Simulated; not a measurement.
# Ga2O3 (R-3c): Ga_i (6-fold void), q = +1, part 2 of 2

Wanted: the geometry of Ga_i (6-fold void) at charge +1 in Ga2O3 (R-3c), and the states that it brings. We take a cell of 80 host atoms with 1 Ga put in.

Plane-wave PAW DFT, PBEsol; relaxation and single points of a defect supercell at fixed charge in a uniform background.

So far: Starting point; Relaxation, PBEsol.

## (3) Single point

Level of this step: plane-wave PAW DFT, PBEsol; single point of a charged defect supercell on the structure relaxed with PBEsol; PAW set soft_1.

The relaxed structure is kept and the sampling changed to a 2×2×2 shifted mesh. This run also reports how far each state near the gap is spread.

The sampling is now a 2×2×2 shifted mesh.

The input, qp1.point/input.yaml:

```yaml
crystal:
  checkpoint: "../qp1.relax.run"
  host: checkpoint
total_charge: 1
basis:
  ecutwfc: 420
  xc_grid: 2
hamiltonian:
  xc: pbesol
  pseudopotentials: { kind: paw, paw: { folder: soft_1 }, xc_functional: pbe }
kpoints:
  mp_grid: { grid: [2, 2, 2], shift: [0.5, 0.5, 0.5] }
scf:
  occupations: { method: fermi_dirac, width: 0.01 }
  max_iter: 80
output:
  forces: true
  eigenvalues: true
  charged_corrections:
    epsilon: [4.48, 4.48, 4.34]
    static_epsilon: [13.08, 13.08, 18.82]
    defect_position: [0.011448, 0.008816, 0.479736]
  eigenstates: { localisation: true }
  populations: true
  band_densities: [{ bands: [v1, v1] }, { bands: [c1, c1] }]
  write_density: true
  write_potential: true
  volumetric_format: npy
  elf: true
checkpoint:
  read: "../qp1.relax.run"
  write: "../qp1.point.run"
  compress: false
  write_wavefunctions: false
  write_every: 100000
```

Command:

```bash
$ dft run input.yaml --threads 4 --pin off --max-ram 15073MiB --backend cpu --events-out ev --progress --plain --runs-dir out
```

Numbers of over 12 decimals in the logs are rounded to 6 here.

The program printed:

```text
[...]
crystal.checkpoint: the structure is that of <dir>, a `relax` run, at its step 6: its result, under pbesol at a charge of 1 e; 81 atoms read, 0 with a starting moment; crystal.structure_sha256 for this input is
[...]
Crystal: 81 atoms, lattice volume = 776.784 Å³
Basis set: ecut = 420 eV, 15215 PW (Γ), exchange–correlation on 144×144×144 points (8 copies of the dense FFT grid, shifted against one another)
Bands: 439, of which v1, the nominal top of the filled ones, is band 358 counted from 1 (357 counted from 0)
Symmetry: 1 space group operations
[...]
k-points: 4 of 8 (time reversal used)
[...]
SCF iter   7: F=-150484.288633 eV  HF=-150484.288633 eV  |F-HF|=8.41e-9  |Δ(HF+E_count)|=   2.09e-8  Δρ=2.21e-6  dr2=2.87e-8  ethr=1.40e-11  ⟨swp⟩=10.8  Hψ=11439  notcnv=0
SCF 1 converged in 7 iterations: F = -150484.288633 eV  dr2 = 2.87e-8
[...]
SCF converged after 7 iterations
Free energy (F): -150484.288633 eV
[...]
Internal energy: -150484.288633 eV  (E = F + TS)
E sigma→0 (E₀):  -150484.288633 eV
Fermi energy:    13.618455 eV
[...]
--- Forces (eV/Å), atoms counted from 1 ---
  atom   1  Ga     0.01198182    -0.01596403     0.00238605
  atom   2  Ga    -0.00441768    -0.03016324    -0.00722878
  [... 1 atom left out ...]
  atom   4  Ga    -0.00399716    -0.05609446    -0.01264740
  [... 1 atom left out ...]
  atom   6  O      0.08386625     0.07371236     0.01720286
  [... 6 atoms left out ...]
  atom  13  Ga     0.00157156    -0.00206185     0.00673976
  [... 14 atoms left out ...]
  atom  28  O      0.10892449    -0.03713387    -0.01544600
  [... 8 atoms left out ...]
  atom  37  O      0.01980958    -0.11026656     0.01526723
  [... 11 atoms left out ...]
  atom  49  O     -0.02137711     0.11307720    -0.01881537
  [... 5 atoms left out ...]
  atom  55  O     -0.10700620     0.03621491     0.01647354
  [... 5 atoms left out ...]
  atom  61  Ga    -0.00154995    -0.00108500    -0.00724063
  [... 18 atoms left out ...]
  atom  80  O     -0.08546553    -0.07276975    -0.01588780
  atom  81  Ga     0.00020505     0.00379036     0.00386109
  max |Σ_I F_I| component: 1.63e-7 eV/Å
[...]
F Makov-Payne    = n/a  (the rows are of the electrons' constant alone; dft place-levels tells what screens the charge)
[...]
--- Band table (eV) ---
[...]
[... further k-points left out ...]
--- Löwdin populations: 81 sites ---
  site symbol       q [e]
     0     Ga     11.9861
     1     Ga     11.9821
  [... 1 atom left out ...]
     3     Ga     11.9906
  [... 1 atom left out ...]
     5      O      6.6355
  [... 6 atoms left out ...]
    12     Ga     12.0084
  [... 14 atoms left out ...]
    27      O      6.6355
  [... 8 atoms left out ...]
    36      O      6.6355
  [... 11 atoms left out ...]
    48      O      6.6355
  [... 5 atoms left out ...]
    54      O      6.6355
  [... 5 atoms left out ...]
    60     Ga     12.0084
  [... 18 atoms left out ...]
    79      O      6.6355
    80     Ga     12.0281
  spilling = 0.002435 (of n_electrons = 716.000000)
--- Band densities, each state counted as filled ---
  window                                       electrons  max residual (eV)  cut levels
  bands: [v1, v1]                               2.000000             3.4e-9           0
  bands: [c1, c1]                               2.000000             7.7e-5           0
```

Elapsed: 2.6 min, on 4 threads of Arm Neoverse V1, shared host; peak memory 5.9 GiB; 10 min of CPU time.

Under PBEsol at a 2×2×2 shifted mesh the largest force component on this structure is 0.11 eV/Å, so it isn't at rest in these settings.

From eigenstates.tsv, first k-point; energies on the run's zero. The participation number counts the atoms that a state is spread over, of 81; bands count from 0.

| spin | band | energy (eV) | occupation | participation | largest share on | share |
| --- | --- | --- | --- | --- | --- | --- |
| both | 352 | 9.063 | 2.00 | 42.7 | O47 | 0.04 |
| both | 353 | 9.065 | 2.00 | 32.6 | O26 | 0.09 |
| both | 354 | 9.065 | 2.00 | 32.0 | O38 | 0.09 |
| both | 355 | 9.096 | 2.00 | 25.3 | O26 | 0.11 |
| both | 356 | 9.096 | 2.00 | 25.2 | O38 | 0.11 |
| both | 357 | 12.265 | 2.00 | 80.1 | Ga14 | 0.02 |
| both | 358 | 14.091 | 0.00 | 78.6 | Ga62 | 0.02 |
| both | 359 | 15.073 | 0.00 | 42.4 | Ga62 | 0.06 |
| both | 360 | 15.255 | 0.00 | 60.3 | Ga81 | 0.04 |
| both | 361 | 15.261 | 0.00 | 58.9 | Ga34 | 0.04 |
| both | 362 | 15.261 | 0.00 | 58.7 | Ga3 | 0.04 |

Under PBEsol at the first k-point of a 2×2×2 shifted mesh, the highest filled state is spread over 80 of 81 atoms, and the lowest empty one, 1.83 eV above it, is spread over 79 of 81 atoms.

Löwdin populations of the atoms near the centre, and their excess over far atoms of the same element, which can also hold differences between inequivalent host sites (the log counts sites from 0):

| atom | distance from the centre (Å) | electrons | excess |
| --- | --- | --- | --- |
| Ga81 | 0.17 | 12.028 | 0.044 |
| O6 | 1.85 | 6.635 | -0.004 |
| O49 | 1.86 | 6.636 | -0.004 |
| O28 | 1.97 | 6.635 | -0.004 |
| O55 | 1.99 | 6.635 | -0.004 |
| O37 | 2.10 | 6.635 | -0.004 |
| O80 | 2.10 | 6.635 | -0.004 |
| Ga61 | 2.43 | 12.008 | 0.024 |

Smooth density of the highest filled band in the ab plane at fractional z = 0.480, through the centre, with atoms of Ga and O within 0.45 Å of it.

Ten even steps from '_' (-1.80 × 1e-2 Å⁻³) to '@' (4.97 × 1e-2 Å⁻³), each cell a mean:
```
::::----::::::::--------------::::::::::::::::--------------
--------::::::::::------------::::::::::::::::::------====--
::::::::::::::::::::----------::::::::::::::::::--------==--
::--++==::::::::::::::--------::::----::::::::::::::--------
::--##@@++::::::::::----::----::--==++==::::::::::::::::----
--::--++++--::::::::==++==::::::::--**##==::::::::--++==::::
----::::----::::--::--====--::::::::--====::::::::--==++--::
::------::::::::--::::::----::::----::::::::::::::::::----::
::----------::::::::::::::::::::--------::::::::::::::::::::
::------------::::::::::::::::::----------::::::::::::::::::
::::::::::::::::::::::::::::::::::----::::::::::::::::::::::
::::::::::::::::::::------::::::::::::::::::::::::----::::::
::::::::::::::::::------------::::::::::::::::::------------
::::::::::::::::::::------------::::::::::::::::------------
::::::::::::::::::::------------::::::::::::::::------------
::::----::::::::::::::::--------::----::::::::::::::--------
--::++##++--::::::::----::::--::::==++++--::----::::::::----
--::--**%%==::::::::--==----::::::--**%%++--::--::::----::::
::--::------::::::::::------::::--::--==++--::::::::--====::
::------::::::::::::::::::::::::------::::::::::::::::----::
::----------::::::::::::::::::::--------::::::::::::::::::::
--------------::::::::::::::::::------------::::::::--------
------::::::------::::::::::::::::------------::::::--------
__::--::::::::::--------::::::::::::::::::::------::------::
```
Columns run along a (10.7 Å), rows up along b (10.7 Å). Atoms in or near the plane, at fractional coordinates: Ga at (0.43, 0.43), O at (0.12, 0.29), O at (0.38, 0.23), Ga at (0.43, 0.93), O at (0.12, 0.79), O at (0.37, 0.73), Ga at (0.93, 0.43), O at (0.63, 0.27), O at (0.62, 0.77), O at (0.88, 0.71), Ga at (0.00, 0.00).

Smooth density of the lowest empty band in the ab plane at fractional z = 0.480, through the centre, with atoms of Ga and O within 0.45 Å of it.

Ten even steps from '0' (-0.97 × 1e-2 Å⁻³) to '9' (4.60 × 1e-2 Å⁻³), each cell a mean:
```
112211112222222111111112222232
222211111222222211111111222332
211111111222222211111111222232
124421111112222212211111112222
226962121122222123542111111122
213663121134321113773111123221
221222122124421112343211124421
222211122212221222111111112321
122222222211111222221111111111
122222222211111222222111111111
122222212222211222222111111111
111111112222222222211112222221
111111111222222221111112222222
211111111222222211111112222222
211111111122222211111111222222
222321111111222212221122122222
224773111122212223762122111222
212663211123321113695212122221
121222111123321121233212113431
122211111111221222211111212222
222222111111111222222111111111
222222211111111222222211112222
222222222111111122222221112222
012211112222211111111112222221
```
Columns run along a (10.7 Å), rows up along b (10.7 Å). Atoms in or near the plane, at fractional coordinates: Ga at (0.43, 0.43), O at (0.12, 0.29), O at (0.38, 0.23), Ga at (0.43, 0.93), O at (0.12, 0.79), O at (0.37, 0.73), Ga at (0.93, 0.43), O at (0.63, 0.27), O at (0.62, 0.77), O at (0.88, 0.71), Ga at (0.00, 0.00).

Electrostatic potential energy in the ab plane at fractional z = 0.480, through the centre, with atoms of Ga and O within 0.45 Å of it. With pseudopotentials it is smooth inside the atoms' cores, unlike the true potential.

Ten even steps from '_' (-25 eV) to '@' (16 eV), each cell a mean:
```
@@@@%%**%%%%%%@@%%****######%%@@@@@@@@@@%%%%%%%%******##**##
**##****%%@@@@@@@@##**@@@@%%**%%@@@@@@@@@@@@%%%%**####******
####**##%%@@@@@@@@%%**##@@@@####%%@@@@@@@@@@@@%%**##@@%%**##
%%==..--##@@@@@@@@@@%%##**##****##++**@@@@@@@@@@%%**####****
%%++______##%%@@@@%%++++########++____..##@@@@@@%%##******##
%%%%--____--%%%%%%%%::__..**%%%%%%::____::%%%%%%%%::__--##%%
%%%%%%**==++%%@@@@%%**..__--%%%%%%##==....##%%@@%%++____--%%
%%##**##%%@@@@@@@@@@@@%%****%%%%##**######%%@@@@@@@@**----##
%%********%%@@@@@@@@@@@@@@@@@@%%********%%@@@@@@@@@@@@@@@@@@
@@##******##%%@@@@@@@@@@@@@@@@%%##******##%%@@@@@@@@@@@@@@@@
@@@@##******%%@@@@@@@@@@@@@@@@@@%%##******%%@@@@@@@@@@@@@@@@
@@@@@@%%####%%%%%%######%%@@@@@@@@@@%%####%%%%%%######%%@@@@
@@@@@@@@@@@@%%%%%%##**%%####%%@@@@@@@@@@%%%%%%%%****%%####%%
%%@@@@@@@@@@@@@@@@##**@@@@%%**%%@@@@@@@@@@@@@@@@##**@@@@%%**
##%%%%@@@@@@@@@@@@%%####@@@@####%%@@@@@@@@@@@@@@%%**##@@@@##
****::::**@@@@@@@@@@%%##**##****##++++%%@@@@@@@@@@%%##**##**
##**..____==%%%%%%%%++==**######**..____**%%%%@@@@%%%%%%####
%%%%++..__..##%%%%%%--__..++%%%%%%==____..##%%%%%%**--==##%%
%%%%%%**====##@@@@@@##--__::%%%%%%%%++::..**@@@@%%%%--..--%%
%%%%##**##%%@@@@@@@@@@%%****%%%%##**##%%%%@@@@@@@@@@%%++==##
%%%%##****##%%@@@@@@@@@@@@@@@@%%********%%@@@@@@@@@@%%%%####
**######****%%%%@@@@@@@@@@@@@@@@##******##%%@@@@@@@@%%****##
@@####%%####%%%%%%%%@@@@@@@@@@@@%%##******%%@@@@@@@@%%**%%@@
@@@@####%%%%%%%%%%######%%@@@@@@@@@@%%####%%%%%%%%%%%%####@@
```
Columns run along a (10.7 Å; values clipped at the 3rd and 97th percentile), rows up along b (10.7 Å). Atoms in or near the plane, at fractional coordinates: Ga at (0.43, 0.43), O at (0.12, 0.29), O at (0.38, 0.23), Ga at (0.43, 0.93), O at (0.12, 0.79), O at (0.37, 0.73), Ga at (0.93, 0.43), O at (0.63, 0.27), O at (0.62, 0.77), O at (0.88, 0.71), Ga at (0.00, 0.00).

From the caveats of place-levels on the PBEsol run of this state at a 2×2×2 shifted mesh, each cut to its opening words:

- charge +1: it parts from the run at its places by a charge that spreads by about 3.7 Å along one vector (1.4 Å or more is wide), by its potential at epsilon [4.48, 4.48, [...]
- charge +1: a band-filling correction moves a carrier to the host's band edge, which changes its energy by -1.229 eV
- charge +1: its sublattices stand up to 0.0223 Å off the host's, which by the two runs' forces adds about -0.01 eV to its energy against the host's, and moves the band [...]
- charge +1: its displacements don't fall off away from the defect: farther atoms stand 0.038 Å off the host's places

## (4) Summary of results

```json
{
  "charge": "+1",
  "total moment": "none, the run has no spin polarisation",
  "energy gained in the first finished relaxation of this state as set up": "8.05 eV, from the start as set up",
  "largest displacement from the places given at the start": "0.49 Å",
  "neighbours of Ga81": "O 1.97, O 1.97, O 1.97, O 1.97, O 1.97, O 1.97 Å",
  "highest filled state at the first k-point": "spread over 80 of 81 atoms",
  "lowest empty state at the first k-point": "1.83 eV above it, spread over 79 of 81 atoms"
}
```

In words: At charge +1 the cell relaxes by 8.05 eV from its start (a figure that depends in part on that start) in its first finished relaxation; after the last one (PBEsol) atoms stand up to 0.49 Å from the places given at the start; at the first k-point the highest filled state is spread over 80 of 81 atoms and the lowest empty one lies 1.83 eV above it. place-levels (PBEsol) holds charge +1 at 0 μB, and puts (+2/+1) at 2.70 eV (with band filling) (no change of the lowest state) and (+1/0) at 3.55 eV (with band filling) above the valence top, with a gap of 2.70 eV. The energy fell by 8.053 eV from the randomly displaced start; against the sites as typed, Ga61 ends farthest off, by 0.49 Å, once the mean shift is taken out. Against a neutral run at the same places, place-levels reads the difference in charge as wide (3.68 Å where it is widest against the cell, wide from 1.43 Å); the carrier so read can be that of either run. Under PBEsol at a 2×2×2 shifted mesh, the place-levels run that reads this state adds a band-filling term of -1.23 eV, which it does where it finds carriers beyond a band edge of the host. What this leaves open: PBEsol makes the gap too small and tends to spread out bound carriers; force components of up to 0.11 eV/Å remain in a run at the final settings.

[Logs are printed without paths, hosts, clocks, repeated set-up lines and the standing remarks that a program may print on its own settings, such as how far it seeks lower states.]

[Hosts, paths, dates, database ids (printed as entryN), source tags and the programs' standing remarks are cut or masked in the printed files.]

[A defect's name tells the site on which it was built; relaxed atoms can leave that site.]

[For some hosts the program warned that the k-mesh of the response run may be too coarse for force constants and the static dielectric constant; such warnings are not shown here.]
